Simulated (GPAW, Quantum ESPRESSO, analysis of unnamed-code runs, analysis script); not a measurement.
### LiCl (Fm-3m):V_Cl, transition levels from a 54-atom cell (GPAW)

The cell holds 53 atoms: 27 Li and 26 Cl. Cell: a = 10.740 Å, b = 10.740 Å, c = 10.740 Å, α = 60.0°, β = 60.0°, γ = 60.0°. It derives from LiCl (space group Fm-3m). Nearest the centre at fractional (0.500, 0.500, 0.500): Li34 at 2.51 Å, Li44 at 2.51 Å, Li32 at 2.51 Å, Li46 at 2.52 Å, Li28 at 2.52 Å, Li50 at 2.52 Å, Cl16 at 3.57 Å, Cl12 at 3.57 Å.

- method: GPAW plane-wave PAW DFT, PBEsol; relaxation of all atoms of a defect supercell (and 2 further levels or steps)
- program: GPAW 26.7.0 and analysis script
- settings of one run: k points one point (1/4, 1/4, 1/4), mode pw, nbands 113, convergence density: 1e-05, forces: 0.001, cutoff 550 eV, ecut scale 550, cell from relaxed with Quantum ESPRESSO at this level in an earlier run
- cost: 3 runs, 3.4 min in all on 4 MPI ranks of Arm Neoverse V2, shared host (the runs of this entry)
- notes: Keep in mind: one k-point off the zone centre stands for the whole zone; PBEsol makes the gap too small and tends to spread out bound carriers.
- gap of the host: 6.35 eV
- level (plus 1/0): 4.30 eV above the valence top
- level (0/minus 1): 4.79 eV above the valence top
- formation energy at charge plus 1, Fermi level at the valence top, the exchanged atoms from their elements: 0.13 eV
- formation energy at charge 0, Fermi level at the valence top, the exchanged atoms from their elements: 4.43 eV
- formation energy at charge minus 1, Fermi level at the valence top, the exchanged atoms from their elements: 9.22 eV

With GPAW, V_Cl has (+1/0) at 4.30 and (0/−1) at 4.79 eV above the valence top, in a gap of 6.35 eV (charges −1 to +1 were run). The largest correction, 0.395 eV at charge −1, is 0.185 eV from the point charge and 0.210 eV from the shift.

[Hosts, paths, dates, database ids (printed as entryN), source tags and the programs' standing remarks are cut or masked in the printed files.]

[This study's Quantum ESPRESSO runs used version 7.5.]
